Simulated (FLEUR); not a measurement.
## Magnetic state of NiS from several starts

Aim: find out whether NiS carries moments, and which collinear order costs least.

Calculated with FLEUR MaX-R8.1; PBE with U = 6 eV on Ni d; all-electron FLAPW, Dirac cores, scalar-relativistic bands.

The database entry behind the starting cell differs from later determinations by our own check (about 0.4 % short), so it need not match the best structure at ambient conditions.

### Step 1. Starting point

Symmetry: P6_3/mmc, No. 194, hexagonal system. Conventional cell: a = 3.425 Å, b = 3.425 Å, c = 5.340 Å, α = 90.00°, β = 90.00°, γ = 120.00°. Nearest to Ni lie 6 S at 2.39 Å and 2 Ni at 2.67 Å. Nearest to S lie 6 Ni at 2.39 Å. Farther neighbours and most contacts between anions are not listed.

Coordinates:

```xyz
4
Lattice="3.4250 0.0000 0.0000 -1.7125 2.9661 0.0000 0.0000 0.0000 5.3400" Properties=species:S:1:pos:R:3 pbc="T T T"
Ni    0.0000    0.0000    0.0000
Ni    0.0000    0.0000    2.6700
S     0.0000    1.9774    1.3350
S     1.7125    0.9887    4.0050
```

### Step 2. Order 1, typed as ferro ++

The parallel start is the test of whether parallel moments hold. A Hubbard U acts on the open shell, since semilocal functionals spread its electrons too much.

inpgen writes inp.xml from crystal.txt; cutoffs, mixing, functional, smearing and local orbitals are then set in the file. The k list default-1 (kpts.xml, not shown) is a Γ-centred 8×8×4 mesh; where the ranks do not divide the number of points, some are split in two of half the weight.

File inp.xml:

```
<?xml version="1.0" encoding="UTF-8" standalone="no"?>
<fleurInput fleurInputVersion="0.39">
   <comment>
      NiS
   </comment>
   <calculationSetup>
      <cutoffs Kmax="4.31" Gmax="12.9" GmaxXC="12.9" numbands="0"/>
      <scfLoop itmax="120" minDistance="0.0001" maxIterBroyd="15" imix="Anderson" alpha="0.05" precondParam="0.0" spinf="2.0" sdNocoIR="T"/>
      <coreElectrons ctail="T" frcor="F" kcrel="0" coretail_lmax="0"/>
      <xcFunctional name="pbe" relativisticCorrections="F"/>
      <magnetism jspins="2"/>
      <soc l_soc="F" theta="0.0" phi="0.0" spav="F"/>
      <expertModes spex="0" secvar="F"/>
      <geometryOptimization l_f="F" forcealpha="1.0" forcemix="BFGS" epsdisp="0.00001" epsforce="0.00001"/>
      <ldaU l_linMix="F" mixParam="0.05" spinf="1.0"/>
   </calculationSetup>
   <cell>
      <bzIntegration valenceElectrons="48.0" mode="hist" fermiSmearingEnergy="0.00183747">
         <kPointListSelection listName="default-1"/>
         <xi:include xmlns:xi="http://www.w3.org/2001/XInclude" href="kpts.xml"> </xi:include>
      </bzIntegration>
      <xi:include xmlns:xi="http://www.w3.org/2001/XInclude" href="sym.xml"> </xi:include>
      <bulkLattice scale="1.0">
         <bravaisMatrix>
            <row-1>    6.4723119767927937    -0.0000000000188973     0.0000000000000000</row-1>
            <row-2>   -3.2361559883963968     5.6051865931226841     0.0000000000000000</row-2>
            <row-3>    0.0000000000000000     0.0000000000000000    10.0911375053639993</row-3>
         </bravaisMatrix>
      </bulkLattice>
   </cell>
   <atomSpecies>
      <species name="Nickel (Ni2.000" element="Ni" atomicNumber="28">
         <mtSphere radius="2.46" gridPoints="813" logIncrement="0.015"/>
         <atomicCutoffs lmax="10" lnonsphr="8"/>
         <electronConfig flipSpins="F">
            <coreConfig>(1s1/2) (2s1/2) (2p1/2) (2p3/2)</coreConfig>
            <valenceConfig>(3s1/2) (3p1/2) (3p3/2) (4s1/2) (3d3/2) (3d5/2)</valenceConfig>
            <stateOccupation state="(3d3/2)" spinUp="2.0" spinDown="1.2"/>
            <stateOccupation state="(3d5/2)" spinUp="3.0" spinDown="1.8"/>
         </electronConfig>
         <energyParameters s="4" p="4" d="3" f="4"/>
         <ldaU l="2" U="6.0" J="0.0" l_amf="F"/>
         <lo type="SCLO" l="0" n="3" eDeriv="0"/>
         <lo type="SCLO" l="1" n="3" eDeriv="0"/>
      </species>
      <species name="Sulfur (S)" element="S" atomicNumber="16">
         <mtSphere radius="1.74" gridPoints="575" logIncrement="0.02"/>
         <atomicCutoffs lmax="6" lnonsphr="4"/>
         <electronConfig flipSpins="F">
            <coreConfig>(1s1/2) (2s1/2) (2p1/2) (2p3/2)</coreConfig>
            <valenceConfig>(3s1/2) (3p1/2) (3p3/2)</valenceConfig>
            <stateOccupation state="(3p1/2)" spinUp="0.666667" spinDown="0.666667"/>
            <stateOccupation state="(3p3/2)" spinUp="1.333333" spinDown="1.333333"/>
         </electronConfig>
         <energyParameters s="3" p="3" d="3" f="4"/>
      </species>
   </atomSpecies>
   <atomGroups>
      <atomGroup species="Nickel (Ni2.000">
         <relPos label="                   1">.0000000000 .0000000000 .0000000000</relPos>
         <relPos label="                   2">.0000000000 .0000000000 1.000/2.000</relPos>
         <force calculate="T" relaxXYZ="TTT"/>
      </atomGroup>
      <atomGroup species="Sulfur (S)">
         <relPos label="                   3">1.000/3.000 -1.000/3.000 1.000/4.000</relPos>
         <relPos label="                   4">-1.000/3.000 1.000/3.000 -1.000/4.000</relPos>
         <force calculate="T" relaxXYZ="TTT"/>
      </atomGroup>
   </atomGroups>
   <output dos="F" band="F" slice="F">
      <bandDOS minEnergy="-.5*Htr" maxEnergy="0.5*Htr" sigma="0.015" storeEVData="T"/>
      <plotting iplot="0" polar="F">
         <plot TwoD="T" vec1="  1.0  0.0  0.0" vec2="  0.0  1.0  0.0" vec3="  0.0  0.0  1.0" zero="  0.0  0.0  0.0" file="plot"/>
      </plotting>
      <moessbauerParams electricFieldGradient="F" isomerShift="F" coreHyperfine="F" valenceHyperfine="F"/>
   </output>
</fleurInput>
```

File crystal.txt:

```
NiS
&input film=F cartesian=F /
3.42500000002  -0.00000000001  0.00000000000
-1.71250000001  2.96613700798  0.00000000000
0.00000000000  0.00000000000  5.34000000000
1.8897261246
1.0 1.0 1.0

4
28 0.00000000000  0.00000000000  0.00000000000 : 2.000
28 0.00000000000  0.00000000000  0.50000000000 : 2.000
16 0.33333333333  0.66666666667  0.25000000000
16 0.66666666667  0.33333333333  0.75000000000

&kpt div1=8 div2=8 div3=4 gamma=T /
```

Launch:

```console
$ OMP_NUM_THREADS=1 inpgen -f crystal.txt > inpgen.log  # inp.xml is then edited as shown
$ OMP_NUM_THREADS=1 mpirun -n 4 fleur_MPI > fleur.log
```

Log:

```text
Welcome to FLEUR        (www.flapw.de)
      MaX-Release 8.1          (www.max-centre.eu)

 ========== k-point set info ==========
 Selected k-point list: default-1
 k-point list type: mesh
 0 x 0 x 0
 Number of k points: 32

 ------------Calculation Setup---------------------------
 Number of MPI-tasks      :            4
 Number of PE/node        :            4
 Number of OMP-threads    :            1
 k-points in parallel     :            4
 pe's per k-point         :            1
 No of k-point loops      :            8
 Eigenvalue solver        :       lapack
 Number of basis functions:          547
 Approximate size of matrices (H+S) per k-point:         0.004 GB
 --------------------------------------------------------
 no density matrix found ... skipping LDA+U
 Reset of history
 Iteration:     1   Distance:      36.83184565 me/bohr^3
 Iteration:     2   Distance:      36.81526200 me/bohr^3
 Iteration:     3   Distance:      32.40639939 me/bohr^3
 Iteration:     4   Distance:      23.96756422 me/bohr^3
 Iteration:     5   Distance:      20.59619712 me/bohr^3
 Iteration:     6   Distance:      10.43758993 me/bohr^3
 Iteration:     7   Distance:      10.48628889 me/bohr^3
 Iteration:     8   Distance:       9.52320840 me/bohr^3
 Iteration:     9   Distance:       6.55292202 me/bohr^3
 Iteration:    10   Distance:       2.49415035 me/bohr^3
[... 13 iterations left out ...]
 Iteration:    24   Distance:       0.04181068 me/bohr^3
 Iteration:    25   Distance:       0.04186129 me/bohr^3
 Iteration:    26   Distance:       0.01079596 me/bohr^3
 Iteration:    27   Distance:       0.00326250 me/bohr^3
 Iteration:    28   Distance:       0.00127997 me/bohr^3
 Iteration:    29   Distance:       0.00147935 me/bohr^3
 Iteration:    30   Distance:       0.00030827 me/bohr^3
 Iteration:    31   Distance:       0.00027950 me/bohr^3
 Iteration:    32   Distance:       0.00016604 me/bohr^3
 Iteration:    33   Distance:       0.00007608 me/bohr^3

 ********************************************************************
 Run finished successfully
 Stop message:
   all done
 ********************************************************************

--- out.xml (last complete iteration) ---
<iteration numberForCurrentRun="   33" overallNumber="   33">
         [... left out ...]
         <bandgap value="0.1328803780" units="eV"/>
         <sumValenceSingleParticleEnergies value="-34.8580443544" units="Htr"/>
         <FermiEnergy value="0.3360532275" units="Htr"/>
         <valenceDensity>
            <mtCharges spin="1">
               <mtCharge atomType="1" total="9.4985034" s="1.2304985" p="3.2885965" d="4.9373109" f="0.0331178"/>
               <mtCharge atomType="2" total="1.6284070" s="0.5584734" p="1.0505467" d="0.0179120" f="0.0012468"/>
            </mtCharges>
            <mtCharges spin="2">
               <mtCharge atomType="1" total="7.8859921" s="1.2136932" p="3.2619097" d="3.3757469" f="0.0273928"/>
               <mtCharge atomType="2" total="1.4130889" s="0.5284924" p="0.8705200" d="0.0129737" f="0.0009053"/>
            </mtCharges>
            <spinDependentCharge spin="1" total="25.9915856" interstitial="3.7377649" mtSpheres="22.2538207"/>
            <spinDependentCharge spin="2" total="22.0084144" interstitial="3.4102525" mtSpheres="18.5981619"/>
            <totalCharge value="48.0000000000"/>
         </valenceDensity>
         [... left out ...]
         <allElectronCharges>
            <spinDependentCharge spin="1" total="45.9915856" interstitial="3.7392336" mtSpheres="42.2523520"/>
            <spinDependentCharge spin="2" total="42.0084144" interstitial="3.4117069" mtSpheres="38.5967075"/>
            <totalCharge value="87.9999999885"/>
         </allElectronCharges>
         <magneticMomentsInMTSpheres units="muBohr">
            <globalMagMoment atomType="1" vec="0.00000   0.00000   1.61251"/>
            <localMagMoment atomType="1" vec="0.00000   0.00000   1.61251"/>
            <globalMagMoment atomType="2" vec="0.00000   0.00000   0.21531"/>
            <localMagMoment atomType="2" vec="0.00000   0.00000   0.21531"/>
         </magneticMomentsInMTSpheres>
         <moessbauerParams unitsHFF="kG" unitsIS="e/bohr^3" unitsEFG="Htr/bohr^2">
         </moessbauerParams>
         <totalEnergy value="    -3839.8976824419" units="Htr">
            <sumOfEigenvalues value="    -2189.1583540225">
               <coreElectrons value="-2154.3003096681"/>
               <valenceElectrons value="-34.8580443544"/>
            </sumOfEigenvalues>
            <densityCoulombPotentialIntegral value="-5848.4672100796"/>
            <densityEffectivePotentialIntegral value="-6080.2656547095"/>
            <chargeDenXCDenIntegral value="-178.6888563499"/>
            <FockExchangeEnergyValence value="0.0000000000"/>
            <FockExchangeEnergyCore value="0.0000000000"/>
            <atomTypeDependentContributions atomType="1">
               <electronNucleiInteractionDifferentMTs value="3653.0855147238"/>
               <MadelungTerm value="-16.0192941926"/>
            </atomTypeDependentContributions>
            <atomTypeDependentContributions atomType="2">
               <electronNucleiInteractionDifferentMTs value="932.9758158639"/>
               <MadelungTerm value="-27.7140037033"/>
            </atomTypeDependentContributions>
            <dftUCorrection value="-1.7121067444"/>
            <tkbTimesEntropy value="0.0000982290"/>
            <freeEnergy value="-3839.8977806709"/>
            <extrapolationTo0K value="-3839.8977315564"/>
         </totalEnergy>
         <ldaUDensityMatrix>
            <densityMatrixFor spin="1" atomType="1" uIndex="1" l="2" U="6.00000000" J="0.00000000">
               (+0.98429,+0.00000) (+0.00000,+0.00000) (+0.00000,+0.00000) (+0.00000,+0.01994) (+0.00000,+0.00000)
               (+0.00000,+0.00000) (+0.99829,+0.00000) (+0.00000,+0.00000) (+0.00000,+0.00000) (+0.00000,-0.01994)
               (+0.00000,+0.00000) (+0.00000,+0.00000) (+0.97215,+0.00000) (+0.00000,+0.00000) (+0.00000,+0.00000)
               (+0.00000,-0.01994) (+0.00000,+0.00000) (+0.00000,+0.00000) (+0.99829,+0.00000) (+0.00000,+0.00000)
               (+0.00000,+0.00000) (+0.00000,+0.01994) (+0.00000,+0.00000) (+0.00000,+0.00000) (+0.98429,+0.00000)
            </densityMatrixFor>
            <densityMatrixFor spin="2" atomType="1" uIndex="1" l="2" U="6.00000000" J="0.00000000">
               (+0.71885,+0.00000) (+0.00000,+0.00000) (+0.00000,+0.00000) (+0.00000,-0.33589) (+0.00000,+0.00000)
               (+0.00000,+0.00000) (+0.48763,+0.00000) (+0.00000,+0.00000) (+0.00000,+0.00000) (+0.00000,+0.33589)
               (+0.00000,+0.00000) (+0.00000,+0.00000) (+0.96279,+0.00000) (+0.00000,+0.00000) (+0.00000,+0.00000)
               (+0.00000,+0.33589) (+0.00000,+0.00000) (+0.00000,+0.00000) (+0.48763,+0.00000) (+0.00000,+0.00000)
               (+0.00000,+0.00000) (+0.00000,-0.33589) (+0.00000,+0.00000) (+0.00000,+0.00000) (+0.71885,+0.00000)
            </densityMatrixFor>
         </ldaUDensityMatrix>
         <ldaUDensityMatrixConvergence>
            <distance spin="1" distance="0.000000"/>
            <distance spin="2" distance="0.000005"/>
         </ldaUDensityMatrixConvergence>
         <densityConvergence units="me/bohr^3">
            <chargeDensity spin="1" distance="0.0000225906"/>
            <chargeDensity spin="2" distance="0.0000657565"/>
            <overallChargeDensity distance="0.0000760841"/>
            <spinDensity distance="0.0000622872"/>
         </densityConvergence>
      </iteration>
```

It took 45 s on 4 MPI ranks of Intel Xeon 6975P-C (Granite Rapids), shared host; peak memory 0.31 GiB.

Spin moment in the muffin-tin sphere by atom:

```
atom  spin moment in the muffin-tin sphere (μB)
 Ni1                                       1.61
 Ni2                                       1.61
  S3                                       0.22
  S4                                       0.22
```

This step gave:

| Property | Result |
| --- | --- |
| free energy | -104488.9417 eV |
| program's band gap on this mesh (in a metal only a level spacing) | 0.1329 eV |
| magnetization | 3.983 μB |
| final state | ferromagnetic |

After 33 cycles the largest moment stands at 1.61 μB.

### Step 3. Run 2 (antiferro q=(0,1/2,0) +--+)

Reversing part of the moments tests the sign of the couplings between them.

The cell is doubled to 8 atoms to hold this order. The mesh is halved along the doubled vector, so that both cells sample the same points. The k list default-1 (kpts.xml, not shown) is a Γ-centred 8×4×4 mesh.

inp.xml, as its differences from that of step 2:

```diff
@@ -17,3 +17,3 @@
    <cell>
-      <bzIntegration valenceElectrons="48.0" mode="hist" fermiSmearingEnergy="0.00183747">
+      <bzIntegration valenceElectrons="96.0" mode="hist" fermiSmearingEnergy="0.00183747">
          <kPointListSelection listName="default-1"/>
@@ -24,4 +24,4 @@
          <bravaisMatrix>
-            <row-1>    6.4723119767927937    -0.0000000000188973     0.0000000000000000</row-1>
-            <row-2>   -3.2361559883963968     5.6051865931226841     0.0000000000000000</row-2>
+            <row-1>    6.4723119767549990     0.0000000000000000     0.0000000000000000</row-1>
+            <row-2>   -6.4723119767549990    11.2103731863209575     0.0000000000000000</row-2>
             <row-3>    0.0000000000000000     0.0000000000000000    10.0911375053639993</row-3>
@@ -39,2 +39,16 @@
             <stateOccupation state="(3d5/2)" spinUp="3.0" spinDown="1.8"/>
+         </electronConfig>
+         <energyParameters s="4" p="4" d="3" f="4"/>
+         <ldaU l="2" U="6.0" J="0.0" l_amf="F"/>
+         <lo type="SCLO" l="0" n="3" eDeriv="0"/>
+         <lo type="SCLO" l="1" n="3" eDeriv="0"/>
+      </species>
+      <species name="Nickel (Ni-2.000" element="Ni" atomicNumber="28">
+         <mtSphere radius="2.46" gridPoints="813" logIncrement="0.015"/>
+         <atomicCutoffs lmax="10" lnonsphr="8"/>
+         <electronConfig flipSpins="F">
+            <coreConfig>(1s1/2) (2s1/2) (2p1/2) (2p3/2)</coreConfig>
+            <valenceConfig>(3s1/2) (3p1/2) (3p3/2) (4s1/2) (3d3/2) (3d5/2)</valenceConfig>
+            <stateOccupation state="(3d3/2)" spinUp="1.2" spinDown="2.0"/>
+            <stateOccupation state="(3d5/2)" spinUp="1.8" spinDown="3.0"/>
          </electronConfig>
@@ -60,3 +74,8 @@
          <relPos label="                   1">.0000000000 .0000000000 .0000000000</relPos>
-         <relPos label="                   2">.0000000000 .0000000000 1.000/2.000</relPos>
+         <relPos label="                   4">.0000000000 1.000/2.000 1.000/2.000</relPos>
+         <force calculate="T" relaxXYZ="TTT"/>
+      </atomGroup>
+      <atomGroup species="Nickel (Ni-2.000">
+         <relPos label="                   2">.0000000000 1.000/2.000 .0000000000</relPos>
+         <relPos label="                   3">.0000000000 .0000000000 1.000/2.000</relPos>
          <force calculate="T" relaxXYZ="TTT"/>
@@ -64,4 +83,6 @@
       <atomGroup species="Sulfur (S)">
-         <relPos label="                   3">1.000/3.000 -1.000/3.000 1.000/4.000</relPos>
-         <relPos label="                   4">-1.000/3.000 1.000/3.000 -1.000/4.000</relPos>
+         <relPos label="                   5">1.000/3.000 1.000/3.000 1.000/4.000</relPos>
+         <relPos label="                   6">1.000/3.000 -1.000/6.000 1.000/4.000</relPos>
+         <relPos label="                   7">-1.000/3.000 1.000/6.000 -1.000/4.000</relPos>
+         <relPos label="                   8">-1.000/3.000 -1.000/3.000 -1.000/4.000</relPos>
          <force calculate="T" relaxXYZ="TTT"/>
```

File crystal.txt:

```
NiS
&input film=F cartesian=F /
3.42500000000  0.00000000000  0.00000000000
-3.42500000000  5.93227401600  0.00000000000
0.00000000000  0.00000000000  5.34000000000
1.8897261246
1.0 1.0 1.0

8
28 0.00000000000  0.00000000000  0.00000000000 : 2.000
28 0.00000000000  0.50000000000  0.00000000000 : -2.000
28 0.00000000000  0.00000000000  0.50000000000 : -2.000
28 0.00000000000  0.50000000000  0.50000000000 : 2.000
16 0.33333333338  0.33333333338  0.25000000000
16 0.33333333338  0.83333333338  0.25000000000
16 0.66666666662  0.16666666662  0.75000000000
16 0.66666666662  0.66666666662  0.75000000000

&kpt div1=8 div2=4 div3=4 gamma=T /
```

Log:

```text
[banner, memory and clock lines left out]
Welcome to FLEUR        (www.flapw.de)
      MaX-Release 8.1          (www.max-centre.eu)

 ========== k-point set info ==========
 Selected k-point list: default-1
 k-point list type: mesh
 0 x 0 x 0
 Number of k points: 56

 [... set-up left out ...]
 no density matrix found ... skipping LDA+U
 Reset of history
 Iteration:     1   Distance:      35.87097550 me/bohr^3
 Iteration:     2   Distance:      35.41363128 me/bohr^3
 Iteration:     3   Distance:      30.69359998 me/bohr^3
 Iteration:     4   Distance:      23.57855894 me/bohr^3
 Iteration:     5   Distance:      17.49898163 me/bohr^3
 Iteration:     6   Distance:      11.32296051 me/bohr^3
 Iteration:     7   Distance:      10.53253761 me/bohr^3
 Iteration:     8   Distance:       3.15647074 me/bohr^3
[... lines left out ...]
[... 14 iterations left out ...]
[... lines left out ...]
 Iteration:    29   Distance:       0.00361778 me/bohr^3
 Iteration:    30   Distance:       0.00491089 me/bohr^3
 Iteration:    31   Distance:       0.00467263 me/bohr^3
 Iteration:    32   Distance:       0.00228485 me/bohr^3
 Iteration:    33   Distance:       0.00077105 me/bohr^3
 Iteration:    34   Distance:       0.00062671 me/bohr^3

--- out.xml (last complete iteration) ---
<iteration numberForCurrentRun="   34" overallNumber="   34">
         [... left out ...]
         <bandgap value="1.1945938215" units="eV"/>
         <sumValenceSingleParticleEnergies value="-69.2633669330" units="Htr"/>
         <FermiEnergy value="0.3151605046" units="Htr"/>
         [... left out ...]
         <magneticMomentsInMTSpheres units="muBohr">
            <globalMagMoment atomType="1" vec="0.00000   0.00000   1.48624"/>
            <globalMagMoment atomType="2" vec="0.00000   0.00000  -1.48624"/>
            <globalMagMoment atomType="3" vec="0.00000   0.00000   0.00000"/>
         </magneticMomentsInMTSpheres>
         [... left out ...]
         <totalEnergy value="    -7679.8146919666" units="Htr">
            <sumOfEigenvalues value="    -4377.8128922257">
               <coreElectrons value="-4308.5495252928"/>
               <valenceElectrons value="-69.2633669330"/>
            </sumOfEigenvalues>
         [... left out ...]
            <freeEnergy value="-7679.8146919666"/>
            <extrapolationTo0K value="-7679.8146919666"/>
         </totalEnergy>
         [... left out ...]
         <ldaUDensityMatrixConvergence>
            <distance spin="1" distance="0.000064"/>
            <distance spin="2" distance="0.000060"/>
         </ldaUDensityMatrixConvergence>
         <densityConvergence units="me/bohr^3">
            <chargeDensity spin="1" distance="0.0004066141"/>
            <chargeDensity spin="2" distance="0.0004053617"/>
            <overallChargeDensity distance="0.0006267149"/>
            <spinDensity distance="0.0005162700"/>
         </densityConvergence>
      </iteration>
```

The job ended after 7.1 min (4 MPI ranks; peak memory 0.72 GiB).

The run was cut off at its time limit.

After 34 cycles the density distance stands at 6.3e-4 me/bohr³, still falling.

(Continued in part 2 of 3.)

[Logs and program files are shortened in this print: banners, set-up blocks, solver, clock and traceback lines can be left out without a mark of their own.]

[Logs are printed without paths, hosts, clocks, repeated set-up lines and the standing remarks that a program may print on its own settings, such as how far it seeks lower states.]

[Hosts, paths, dates, database ids (printed as entryN), source tags and the programs' standing remarks are cut or masked in the printed files.]

[Where a cell is said to come from a database of computed structures, the database is the Materials Project.]
